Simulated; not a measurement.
## ZrO2 (Cubic zirconia, Fm-3m): ε∞ along the axis against strain, fitted and tested on a withheld row

The database entry behind the starting cell differs from later determinations by our own check (about 0.5 % short), so it need not match the best structure at ambient conditions.

System: ZrO2 (Cubic zirconia, Fm-3m), 2 O and 1 Zr in the cell. From the study “ZrO2 (Cubic zirconia, Fm-3m): modes against biaxial strain in the (001) plane”.

Method: DFT LDA, scalar-relativistic, plane waves, PAW; PAW set soft_1. Settings shared by all rows: cutoff 420 eV, 8×8×8 k-mesh. The PAW files were made for PBE; the program adapts parts of them to the functional of the run, but their partial waves stay those of PBE, an approximation that was not tested in this session. Only the zone centre was solved, so an instability at another wavevector cannot show here.

Stress is positive in compression; energies are extrapolated to zero smearing, and E0 is that at rest; the axis is the normal of the plane; the edges not held and the atoms are relaxed in each cell.

Computed values, one withheld:

```csv
strain (%),ε∞ along the axis
-4,6.0930
-3,?
-2,5.9206
-1,5.8552
0,5.8014
1,5.7580
2,5.7254
3,5.7035
4,5.6941
```

Q: Choose a law, fit it, and give the withheld ε∞ along the axis (strain = -3 %).

**Law.** No simple law fixes how ε∞ follows the strain; it is smooth while the state stays the same, so a cubic is fitted. In symbols, ε∞ = c0 + c1 x + c2 x² + c3 x³, x in %.

**Fit.** Least squares on 8 rows gives c0 = 5.80052, c1 = -0.048667, c2 = 0.0057876 and c3 = -7.7313e-5.

```csv
strain (%),computed,fit,computed − fit
-4,6.0930,6.09274,0.00026
-2,5.9206,5.92162,-0.00102
-1,5.8552,5.85505,0.00015
0,5.8014,5.80052,0.00088
1,5.7580,5.75756,0.00044
2,5.7254,5.72572,-0.00032
3,5.7035,5.70452,-0.00102
4,5.6941,5.69351,0.00059
```

At zero strain ε∞ changes by -0.839 % for each percent of strain.

**Prediction.** At strain = -3 % the law predicts 6.00070. The computed value is 6.0017, 0.00100 above the prediction (under 0.1 % of it). The row lies between fitted rows, so this is an interpolation. The miss is 1.5 times the rms residual of the fit, 0.00067.

Wall times in the study that this comes from, which may hold more runs than are used here (LDA, ZrO2, 3 atoms, k-mesh 8×8×8, cutoff 420 eV), all on 4 threads of Intel Xeon at 2.50GHz (Skylake/Cascade Lake), shared host:

| run | runs | wall time |
| --- | --- | --- |
| cell relaxation | 10 | 4.2 to 19 s each |
| DFPT phonons | 9 | 23 s to 2 min each |

[Logs are printed without paths, hosts, clocks, repeated set-up lines and the standing remarks that a program may print on its own settings, such as how far it seeks lower states.]

[Hosts, paths, dates, database ids (printed as entryN), source tags and the programs' standing remarks are cut or masked in the printed files.]
